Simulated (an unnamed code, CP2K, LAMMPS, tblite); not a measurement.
## Liquid tetrahydrofuran spread through a cell built with a gap at 340 K (104 atoms): runs against a plane-wave reference

The cell holds 104 atoms: 32 C, 8 O and 64 H. Its edges and angles: a = 9.548 Å, b = 9.548 Å, c = 23.807 Å, α = 90.0°, β = 90.0°, γ = 90.0°. 8 tetrahydrofuran placed at random, at 0.89 g/cm³, as a film with 12 Å of vacuum; overlaps pushed apart, then 10 ps at 380 K with MMFF94 bonds, angles, torsions, charges and radii (Halgren, J. Comput. Chem. 17, 490 (1996)) in harmonic and 12-6 forms. Snapshot after 20 ps at 340 K and fixed volume.

Geometry: as built.

The reference, a calculation:

| Quantity | Value |
| --- | --- |
| method | Kohn-Sham DFT, PBE, PAW, plane waves (unnamed code); cutoff 420 eV, Γ point, fermi-dirac smearing of 0.05 eV; PAW set soft_2 |
| r.m.s. force component | 1.01 eV/Å |
| longest force | 4.051 eV/Å |
| gap (highest filled to lowest empty level) | 3.632 eV |
| SCF cycles | 10 |
| time | 13 s on 4 threads of Arm Neoverse V2, shared host |
| CPU time | 51 s |

Runs, in no order:
A. CP2K PBE, SZV-MOLOPT-SR, 600/50 Ry, TRS4 filter 1e-06, SCF 1e-06: Kohn-Sham DFT, PBE, GTH-PBE pseudopotentials, Gaussian and plane waves, SZV-MOLOPT-SR-GTH, linear-scaling purification of the density matrix
B. CP2K RPBE, PBE potentials, DZVP-MOLOPT-SR, 600/50 Ry, OT CG: Kohn-Sham DFT, RPBE, GTH-PBE pseudopotentials, Gaussian and plane waves, DZVP-MOLOPT-SR-GTH, orbital transformation
C. CP2K PBE, DZVP-MOLOPT-SR, 300/50 Ry, OT CG: Kohn-Sham DFT, PBE, GTH-PBE pseudopotentials, Gaussian and plane waves, DZVP-MOLOPT-SR-GTH, orbital transformation

**Question.** Rank the runs by how far their forces lie from the reference's, least first.

C, B, A.

| run | Δ force, r.m.s. (meV/Å) | share of r.m.s. force (%) |
| --- | --- | --- |
| C. CP2K PBE, DZVP-MOLOPT-SR, 300/50 Ry, OT CG | 106 | 10.5 |
| B. CP2K RPBE, PBE potentials, DZVP-MOLOPT-SR, 600/50 Ry, OT CG | 158 | 15.6 |
| A. CP2K PBE, SZV-MOLOPT-SR, 600/50 Ry, TRS4 filter 1e-06, SCF 1e-06 | 1141 | 113 |

The network of contacts between molecules at the start is that of the classical potential that made the cell, and needn't be the one that DFT or experiment would give. The electronic-structure runs sample only Γ, in a cell whose shortest periodic width is 10 Å.

[Hosts, paths, dates, database ids (printed as entryN), source tags and the programs' standing remarks are cut or masked in the printed files.]

[The MMFF94 radii named for the starting cell were scaled by 0.96; in molecules described by MMFF94, hydrogen bound to N, O or S took a small fixed 12-6 site in their place.]
